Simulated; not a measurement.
## GaP with random displacements of 0.04 Å: spectral function in the small cell's zone

Aim: the bands of GaP with random displacements of 0.04 Å unfolded onto the small cell's zone, to see what atomic motion does to them.

Main program and level: unnamed code; DFT, PBE, plane-wave PAW, default files, scalar-relativistic.

Most raw output is cut from this account.

## Step 1: The starting structure

The cell holds 16 atoms: 8 Ga and 8 P. Its edges and angles: a = 7.708 Å, b = 7.708 Å, c = 7.708 Å, α = 60.0°, β = 120.0°, γ = 120.0°. It derives from GaP. How the cell was made: thermal; rms displacement (Å): 0.04.

## Step 2: Effective bands

The supercell folds the bands of 8 small cells together. Projecting each state on the small cell's wave vectors undoes that and gives the initial-state part of what angle-resolved photoemission maps, without matrix elements.

Input file input.yaml:

```yaml
crystal:
  lattice:
    - [0.0, -5.4505, -5.4505]
    - [5.4505, 5.4505, 0.0]
    - [5.4505, 0.0, 5.4505]
  atoms:
    - { symbol: Ga, position: [0.501632934, 0.9960215661, 0.0005806148] }
    - { symbol: Ga, position: [0.4982515673, 0.503065047, 0.9987163982] }
    - { symbol: Ga, position: [0.4989055444, 0.9955803952, 0.5020780135] }
    - { symbol: Ga, position: [0.5054982917, 0.5066540251, 0.5002726233] }
    - { symbol: Ga, position: [0.9941504069, 0.0009297589, 0.9950100288] }
    - { symbol: Ga, position: [0.9989720662, 0.4986174417, 0.994043426] }
    - { symbol: Ga, position: [0.0012118606, 0.9991441582, 0.4981895201] }
    - { symbol: Ga, position: [0.0025547168, 0.5022874188, 0.5000572704] }
    - { symbol: P, position: [0.1275905415, 0.3811066753, 0.3706289784] }
    - { symbol: P, position: [0.1269006798, 0.8727452096, 0.3761670134] }
    - { symbol: P, position: [0.1223047665, 0.3723924326, 0.8721442429] }
    - { symbol: P, position: [0.1274146473, 0.8729745361, 0.8757359713] }
    - { symbol: P, position: [0.6250828217, 0.3693407421, 0.3760352489] }
    - { symbol: P, position: [0.6186524123, 0.8736110089, 0.3716886261] }
    - { symbol: P, position: [0.622525081, 0.3736781032, 0.8678570587] }
    - { symbol: P, position: [0.6291901298, 0.8793750005, 0.8707650644] }
kpoints:
  mp_grid: { grid: [4, 4, 4] }
scf:
  occupations: { method: fermi_dirac, width: 0.02 }
  n_extra_bands: 17
hamiltonian:
  xc: pbe
  pseudopotentials: { kind: paw }
output:
  forces: true
  stress: true
  dos:
    projected: true
    de: 0.05
    e_range: [-30, 12]
    method: { smearing: { sigma: 0.1, scheme: gaussian } }
  eigenstates:
    kpoints:
      - [0.0, 0.0, 0.0]
      - [0.1, 0.0, -0.1]
      - [0.2, 0.0, -0.2]
      - [0.3, 0.0, -0.3]
      - [0.4, 0.0, -0.4]
      - [0.5, 0.0, -0.5]
      # [... 32 more points ...]
      - [0.0, 0.25, 0.25]
      - [0.0, 0.125, 0.125]
    e_range: [-12.0, 8.0]
    unfold: { supercell_matrix: [[-2, 0, 0], [0, 0, 2], [0, 2, 0]] }
```

Command:

```bash
$ dft run input.yaml --threads 4 --pin off --max-ram 12288MiB --backend cpu --events-out ev --progress --plain --runs-dir out
```

It took 33 s on 4 threads of Intel Xeon Gold 6455B (Sapphire Rapids), shared host; peak memory 1.7 GiB.

This step gave:

- free energy: -36316.2492 eV
- Fermi energy: 7.881 eV
- symmetry operations: 1
- pressure: 2.614 GPa
- gap on the k-mesh: 1.499 eV
- zero of energy: valence-band maximum
- share of occupied states in no projected shell: 0.0026 of the occupied states in the window

A(k,E), total over k along the path and E. Zero: valence-band maximum.

Values in eV⁻¹, 12 rows by 16 columns, each cell a mean:
```
0.49 0.71 0.63 0.23 0.41 0.36 0.76 0.76 0.73 0.41 0.52 0.06 0.28 0.19 0.18 0.57
0.46 0.13 0.77 1.44 1.01 0.40 0.04 0.03 0.16 0.51 0.35 0.76 0.54 0.02 0.01 1.05
1.18 0.05 0.03 0.05 0.03 0.02 0.02 0.06 0.72 1.49 0.21 0.06 0.04 0.01 0.01 0.03
1.17 1.21 0.07 0.03 0.03 0.03 0.32 0.79 1.17 0.82 1.42 1.42 0.88 0.04 0.01 0.03
0.05 0.70 1.45 0.64 0.43 0.68 0.51 0.54 0.47 0.18 0.23 0.11 0.65 0.63 0.04 0.21
0.02 0.36 0.24 0.94 1.14 0.24 0.41 0.56 0.08 0.02 0.32 0.02 0.05 0.82 1.41 1.36
0.01 0.06 0.39 0.03 0.07 0.66 0.40 0.40 0.01 0.01 0.27 0.15 0.01 0.17 0.18 0.04
0.00 0.01 0.32 0.22 0.05 0.08 0.59 0.15 0.01 0.00 0.03 0.37 0.05 0.08 0.07 0.04
0.01 0.01 0.02 0.61 0.77 0.70 0.20 0.01 0.01 0.01 0.01 0.26 0.73 0.74 0.75 0.78
0.00 0.00 0.01 0.03 0.04 0.03 0.02 0.00 0.00 0.00 0.00 0.01 0.02 0.02 0.03 0.04
0.00 0.00 0.02 0.51 0.80 0.64 0.15 0.01 0.00 0.00 0.00 0.02 0.04 0.34 0.75 0.75
0.01 0.01 0.40 0.28 0.08 0.12 0.64 0.19 0.01 0.01 0.01 0.51 0.77 0.47 0.06 0.07
```
Columns: k along the path (Å⁻¹) from 0 to 5.17 (not evenly spaced); rows upwards: E (eV) from -10.9 to 3.29.

Peaks of A(k,E) at the labelled points: for each region the eleven nearest the zero at most, each over 6 % of that point's highest, and the highest may be left out; weight and spread sum the levels within three half widths or 0.3 eV, so near peaks share levels. Peaks of the spectral function:

```csv
point,weight on,E (eV),A (1/eV),weight near the peak,rms spread of levels (eV)
Γ,total,-0.03,10.54,2.947,0.027
Γ,total,1.81,3.405,1.008,0.081
X,total,-9.53,2.852,0.987,0.051
X,total,-6.87,2.796,1,0.12
X,total,-6.63,1.406,1,0.12
X,total,-2.73,6.836,1.988,0.034
X,total,1.69,3.657,1.994,0.13
X,total,1.83,3.413,1.622,0.102
U,total,-9.59,3.827,0.974,0
U,total,-6.61,3.568,0.99,0.055
U,total,-3.97,3.934,0.987,0
U,total,-2.31,3.829,0.978,0.032
U,total,2.11,3.873,0.972,0
K,total,-9.59,3.85,0.966,0
K,total,-6.61,3.7,0.99,0.041
K,total,-3.99,3.88,0.976,0
K,total,-2.31,3.804,0.971,0.032
K,total,2.13,3.874,0.972,0
L,total,-10.53,2.475,0.99,0.074
L,total,-10.41,2.269,0.99,0.074
L,total,-6.73,2.596,0.998,0.072
L,total,-6.65,2.407,0.998,0.072
L,total,-1.21,4.447,1.984,0.086
L,total,-1.13,4.412,1.984,0.086
L,total,1.61,2.937,1.001,0.074
W,total,-9.47,3.306,0.987,0.035
W,total,-6.61,3.07,0.989,0.043
W,total,-3.63,4.194,1.991,0.115
W,total,-3.49,3.907,1.991,0.115
```

Edge weights, by row:

| state (among the solved points) | E (eV) | k1 | k2 | k3 | weight |
| --- | --- | --- | --- | --- | --- |
| valence top | 0 | 0 | 0 | 0 | 0.981 |
| conduction bottom | 1.499 | 0.5 | 0.5 | 0 | 0.372 |
| conduction bottom | 1.499 | 0 | 0.5 | 0.5 | 0.309 |
| conduction bottom | 1.499 | 0.5 | 0 | 0.5 | 0.101 |
| conduction bottom | 1.499 | 0.5 | 0.5 | 0.5 | 0.096 |

The DOS has structure finer than the step of the table below, so its rows give means over 1 eV, whole bins alone (the curve runs from -16.6 to 4.12 eV). Peaks (eV: height): total -14.5: 252; P 3p -3.2: 10.6, -2.5: 9.73, -2.1: 9.64, -1.2: 10.3; Ga 4p -3.2: 5.69, -2.5: 4.67, -2.1: 4.14, 2.7: 4.67; P 3s -11.4: 2.64, -10.5: 5.82, -10.1: 5.31, -9.7: 6.64; Ga 4s -6.5: 6.94, -5.8: 3.32, 2.9: 3.52, 3.4: 3.26.

Table of DOS by E, zero at the valence-band maximum; means over each step; values in states/eV/cell:

```
E (eV)   total     P 3p    Ga 4p    P 3s    Ga 4s    Ga 3d
   -16       0        0        0       0        0        0
   -15    49.7    0.219    0.103   0.436   0.0265     48.9
   -14    30.3    0.107   0.0149  0.0365  0.00330     30.1
   -13  0.0354   2.7e-4  0.00134  0.0177   0.0156        0
   -12    2.00   0.0716    0.352   0.893    0.633   0.0352
   -11    5.23    0.235     1.26    2.46     1.08    0.162
   -10    8.32    0.220     2.23    4.68    0.844    0.313
    -9   0.417  0.00154    0.126   0.266  0.00534   0.0166
    -8       0        0        0       0        0        0
    -7    2.72     1.21    0.196  0.0800     1.20  0.00801
    -6    7.99     3.50    0.847   0.597     2.95   0.0385
    -5    2.60     1.18    0.315   0.376    0.687   0.0236
    -4    4.83     2.72     1.47   0.230    0.352   0.0309
    -3    10.3     6.23     3.14   0.303    0.475   0.0595
    -2    11.6     7.68     3.24   0.193    0.312   0.0798
    -1    7.02     5.17     1.63  0.0401   0.0671   0.0636
     0    1.01    0.837    0.147  3.2e-4   8.0e-5   0.0122
     1  0.0814  0.00940   0.0310  0.0167   0.0168   2.6e-4
     2    4.43    0.836     1.40   0.692    0.993   0.0118
     3    12.4     3.42     3.29    1.41     2.75   0.0304
```

Sums over each group's atoms; a table of it gives point samples, which can step over narrow peaks. DOS of the group against E, zero at the valence-band maximum; values in states/eV:

| E (eV) | P: P 3p | Ga: Ga 4p | P: P 3s | Ga: Ga 4s | Ga: Ga 3d |
| --- | --- | --- | --- | --- | --- |
| -16 | 0 | 0 | 0 | 0 | 0 |
| -15 | 0.00411 | 0.0146 | 0.0654 | 0.00321 | 2.07 |
| -14 | 7.9e-5 | 1.3e-5 | 0 | 0 | 0.0607 |
| -13 | 0 | 0 | 0 | 0 | 0 |
| -12 | 0.0961 | 0.473 | 1.12 | 0.788 | 0.0471 |
| -11 | 0.222 | 1.14 | 2.15 | 0.989 | 0.137 |
| -10 | 0.219 | 2.07 | 4.37 | 0.827 | 0.298 |
| -9 | 0 | 7.6e-5 | 1.6e-4 | 0 | 0 |
| -8 | 0 | 0 | 0 | 0 | 0 |
| -7 | 0.148 | 0.0113 | 0.00171 | 0.153 | 0.00112 |
| -6 | 2.32 | 0.576 | 0.488 | 1.86 | 0.0307 |
| -5 | 1.19 | 0.245 | 0.415 | 0.780 | 0.0261 |
| -4 | 2.99 | 1.74 | 0.163 | 0.248 | 0.0298 |
| -3 | 5.15 | 2.67 | 0.249 | 0.427 | 0.0485 |
| -2 | 6.95 | 2.98 | 0.124 | 0.219 | 0.0701 |
| -1 | 4.39 | 1.38 | 0.0393 | 0.0663 | 0.0537 |
| 0 | 0.522 | 0.0802 | 2.8e-4 | 5.4e-5 | 0.00776 |
| 1 | 0 | 0 | 0 | 0 | 0 |
| 2 | 0.662 | 1.22 | 0.548 | 0.798 | 0.0101 |
| 3 | 3.18 | 2.87 | 1.09 | 2.62 | 0.0270 |
| 4 | 0.645 | 2.76 | 0.836 | 0.340 | 0.00360 |

Simulated valence spectra by photon energy, shown to 13 eV, since a deeper line would dwarf them at some energies; the 100 % can be that line's tail at the edge; this run's widths, added to any smearing of the DOS itself: Gaussian 0.3 eV, Lorentzian 0.05 eV plus 0.08 an eV of depth. Table of intensity by binding energy, zero at the valence-band maximum; values in % of the maximum within 13 eV:

```csv
binding energy (eV),21.2 eV,150 eV,900 eV,1486.7 eV,9251.7 eV
-1.0,1.29,1.49,1.55,1.75,0.916
-0.5,1.99,1.73,1.80,2.06,1.11
0.0,9.86,3.81,3.57,4.18,1.84
0.5,28.8,8.36,7.64,9.22,3.71
1.0,61.7,15.7,15.0,19.0,9.71
1.5,86.7,21.4,21.5,28.5,18.6
2.0,95.8,22.6,23.5,31.8,21.8
2.5,96.9,22.4,24.0,32.8,23.5
3.0,79.0,19.2,22.0,31.4,28.6
3.5,63.2,16.3,19.3,28.0,28.2
4.0,41.3,11.9,14.4,20.8,22.2
4.5,20.6,9.13,12.4,19.2,28.9
5.0,18.4,9.43,13.3,21.2,35.3
5.5,22.8,11.4,16.8,27.5,49.9
6.0,32.5,15.2,23.4,39.8,79.1
6.5,35.9,17.0,26.4,45.5,95.5
7.0,13.6,9.87,13.6,21.1,37.3
7.5,5.34,7.78,9.53,12.7,15.2
8.0,3.74,8.30,9.90,12.6,11.8
8.5,4.04,9.91,12.2,15.7,14.2
9.0,6.80,13.4,18.0,24.9,25.0
9.5,15.3,21.1,32.3,48.8,56.6
10.0,21.1,27.8,44.0,67.8,83.2
10.5,19.0,30.3,45.7,68.6,83.6
11.0,12.0,31.8,43.4,60.8,67.2
11.5,-,36.3,44.6,57.1,52.1
12.0,-,46.1,51.3,59.4,38.8
12.5,-,65.3,67.6,71.1,26.1
```

Maxima picked by a test of local sharpness, so broad peaks and shoulders can be missing; peaks within 0.45 eV of a curve's cut are left out. Valence peaks, by row:

| photon energy (eV) | binding energy (eV) | height (% of the maximum within 13 eV) | main shell | its share (%) |
| --- | --- | --- | --- | --- |
| 21.2 | 10.05 | 21.17 | Ga 4p | 62.07 |
| 21.2 | 6.35 | 38.43 | P 3p | 77.97 |
| 21.2 | 3.15 | 85.15 | P 3p | 66.11 |
| 21.2 | 2.35 | 100 | P 3p | 68.61 |
| 21.2 | 1.3 | 89.1 | P 3p | 74.51 |
| 150 | 14.55 | 708.8 | Ga 3d | 99.8 |
| 150 | 6.35 | 17.63 | P 3p | 44.68 |
| 150 | 3.2 | 20.71 | P 3p | 71.06 |
| 150 | 2.25 | 23.33 | P 3p | 77.62 |
| 150 | 1.3 | 21.85 | P 3p | 79.81 |
| 900 | 14.55 | 695.5 | Ga 3d | 99.59 |
| 900 | 10.4 | 45.94 | P 3s | 43.68 |
| 900 | 6.35 | 27.58 | Ga 4s | 46.55 |
| 900 | 3.2 | 24.21 | P 3p | 42.46 |
| 900 | 2.3 | 24.8 | P 3p | 50.92 |
| 1487 | 14.55 | 675 | Ga 3d | 99.23 |
| 1487 | 10.3 | 69.96 | P 3s | 55.4 |
| 1487 | 6.35 | 47.67 | Ga 4s | 59.99 |
| 1487 | 3.2 | 35.01 | P 3p | 32.43 |
| 1487 | 2.3 | 33.98 | P 3p | 41.06 |
| 9252 | 14.55 | 64.37 | Ga 3d | 87.96 |
| 9252 | 10.25 | 86.31 | P 3s | 65.93 |
| 9252 | 6.4 | 100 | Ga 4s | 88.42 |
| 9252 | 3.25 | 34.23 | Ga 4s | 54.6 |
| 9252 | 2.25 | 24.83 | Ga 4s | 45.41 |
| 9252 | 1.7 | 21.61 | Ga 4s | 42.63 |

Shapes are the site's partial DOS without matrix elements, which overweights lines from ligand s bands. The intensity by emission energy less the core level's binding energy, zero at the valence-band maximum; read off at these points; values in % of the unpolarised maximum:

```csv
emission energy less the core level's binding energy (eV),Ga K-beta valence,Ga L3-N1,P K-beta,"P L2,3"
-16.0,4.53,2.54,0.991,3.14
-15.0,6.49,3.98,2.02,8.31
-14.0,9.18,6.50,2.11,8.36
-13.0,14.4,13.5,1.64,11.9
-12.0,24.6,28.3,2.33,33.5
-11.0,37.6,39.9,3.56,71.0
-10.7,40.5,40.7,3.82,84.8
-10.3,42.4,38.7,3.96,98.3
-10.2,42.4,37.6,3.95,99.6
-10.0,41.9,34.8,3.89,98.6
-9.0,31.3,20.7,3.73,36.2
-8.0,23.1,24.3,6.61,9.29
-7.0,25.9,67.6,22.2,8.50
-6.3,31.2,99.7,36.6,15.4
-6.0,33.3,95.7,36.5,17.0
-5.0,42.8,54.3,29.1,14.1
-4.0,68.1,33.0,48.2,10.1
-3.0,95.3,26.5,83.5,10.1
-2.5,99.9,22.1,95.3,7.47
-2.0,96.3,18.2,99.9,6.73
-1.0,67.3,9.12,72.7,2.64
0.0,33.7,3.73,23.8,0.648
1.0,16.4,2.26,5.90,0.454
```

Window up to 4.1 eV. Shell moments, by row:

| element | shell | occupied states an atom | centre of occupied part (eV) | rms width of occupied part (eV) | centre up to the window's top (eV) | rms width up to the window's top (eV) |
| --- | --- | --- | --- | --- | --- | --- |
| Ga | 4s | 1.081 | -7.148 | 2.821 | -3.848 | 5.249 |
| Ga | 4p | 1.884 | -4.961 | 3.674 | -2.602 | 4.782 |
| Ga | 3d | 9.984 | -14.47 | 0.8173 | -14.46 | 0.9199 |
| P | 3s | 1.327 | -9.639 | 2.627 | -7.088 | 5.574 |
| P | 3p | 3.673 | -3.277 | 2.362 | -2.35 | 3.123 |

Shapes are the site's partial DOS without matrix elements, which overweights lines from ligand s bands. Emission peaks, by row:

```csv
line,energy (eV),height (%)
Ga K-beta valence,-10.25,42.46
Ga K-beta valence,-2.45,100
Ga L3-N1,-10.7,40.73
Ga L3-N1,-6.25,100
P K-beta,-6.15,37.07
P K-beta,-2.05,100
"P L2,3",-14.55,9.643
"P L2,3",-10.15,100
"P L2,3",-5.9,17.13
"P L2,3",-3.35,11.07
```

The broadened DOS, unweighted empty DOS by E, zero at the valence-band maximum; read off at these points:

E (eV), broadened DOS, unweighted empty DOS (states/eV/cell) and a bar:
```
    -0.93        0.0 
    -0.73        0.0 
    -0.53        0.0 
    -0.33        0.0 
    -0.13        0.0 
    -0.03        0.0 
     0.07        0.0 
     0.37        0.0 
     0.57        0.0 
     0.77        0.0 
     0.97        0.0 
     1.17        0.2 
     1.37        0.8 ##
     1.57        1.9 #####
     1.77        3.0 #######
     1.97        4.0 #########
     2.17        5.5 #############
     2.47        9.6 #######################
     2.67       12.2 #############################
     2.77       12.7 ##############################
     2.87       12.5 ##############################
     3.07       11.6 ###########################
     3.27       11.4 ###########################
     3.47       10.5 #########################
```

Recipe: projected DOS times atomic cross section and asymmetry factor (linear light, 0° from the polarisation), occupied states only, Fermi edge at 77 K, a Lorentzian width of 0.05 eV growing by 0.08 eV per eV of binding energy, and a resolution of 0.3 eV. Curves are cut 10 eV under the photon energy, above any shell that the free atom's threshold puts out of reach, or at the lower edge of the window: 11.2 eV at 21.2 eV, 16.6 eV at 150 eV, 16.6 eV at 900 eV, 16.6 eV at 1486.7 eV and 16.6 eV at 9251.7 eV. Matrix elements of the solid and inelastic losses aren't modelled, nor non-dipole terms, which matter above 3 keV.

How the area divides among the shells (%):

| shell | 21.2 eV | 150 eV | 900 eV | 1486.7 eV | 9251.7 eV |
| --- | --- | --- | --- | --- | --- |
| Ga 4s | 0.4 | 0.7 | 2.4 | 5.1 | 42.9 |
| Ga 4p | 31.0 | 0.3 | 1.7 | 2.8 | 5.0 |
| Ga 3d | 0.0 | 92.4 | 88.2 | 80.7 | 18.6 |
| P 3s | 4.1 | 2.0 | 4.6 | 8.1 | 32.0 |
| P 3p | 64.5 | 4.6 | 3.2 | 3.3 | 1.6 |

Cross sections used, in Mb an electron:

```csv
shell,21.2 eV,150 eV,900 eV,1486.7 eV,9251.7 eV
Ga 4s,0.0091,0.022,0.0014,5.8e-4,1.2e-5
Ga 4p,0.35,0.0076,6.4e-4,2.1e-4,1.3e-6
Ga 3d,-,0.57,0.0079,0.0015,1.2e-6
P 3s,0.075,0.054,0.0022,7.5e-4,7.2e-6
P 3p,0.40,0.052,7.2e-4,1.6e-4,2.9e-7
```

States with weight above 0.08 nearest the zero at Γ of the zone, within the window kept, -11.1 to 3.4 eV (levels that the program groups as degenerate share a row):

```
E (eV)  weight, total
 -0.07           0.98
 -0.04           0.98
  0.00           0.98
  1.81           0.79
```

States with weight above 0.08 nearest the zero at X of the zone, within the window kept, -11.1 to 3.4 eV (levels that the program groups as degenerate share a row):

```csv
E (eV),"weight, total"
-2.72,0.38
-2.71,0.28
-2.69,0.48
1.50,0.37
1.56,0.08
1.59,0.13
1.61,0.10
1.68,0.25
1.71,0.36
1.85,0.64
```

States with weight above 0.08 nearest the zero at U of the zone, within the window kept, -11.1 to 3.4 eV (levels that the program groups as degenerate share a row):

| E (eV) | weight, total |
| --- | --- |
| -9.60 | 0.97 |
| -6.61 | 0.87 |
| -6.44 | 0.11 |
| -3.97 | 0.99 |
| -2.32 | 0.96 |
| 2.11 | 0.97 |

States with weight above 0.08 nearest the zero at K of the zone, within the window kept, -11.1 to 3.4 eV (levels that the program groups as degenerate share a row):

| E (eV) | weight, total |
| --- | --- |
| -9.59 | 0.97 |
| -6.61 | 0.90 |
| -4.00 | 0.98 |
| -2.31 | 0.95 |
| 2.13 | 0.97 |

(Continued in part 2 of 2.)

[Logs are printed without paths, hosts, clocks, repeated set-up lines and the standing remarks that a program may print on its own settings, such as how far it seeks lower states.]

[Hosts, paths, dates, database ids (printed as entryN), source tags and the programs' standing remarks are cut or masked in the printed files.]

[Maps of the electrostatic potential energy from the program leave out the sawtooth potential of an applied field or a dipole correction, so their vacuum need not be flat; work functions include it.]
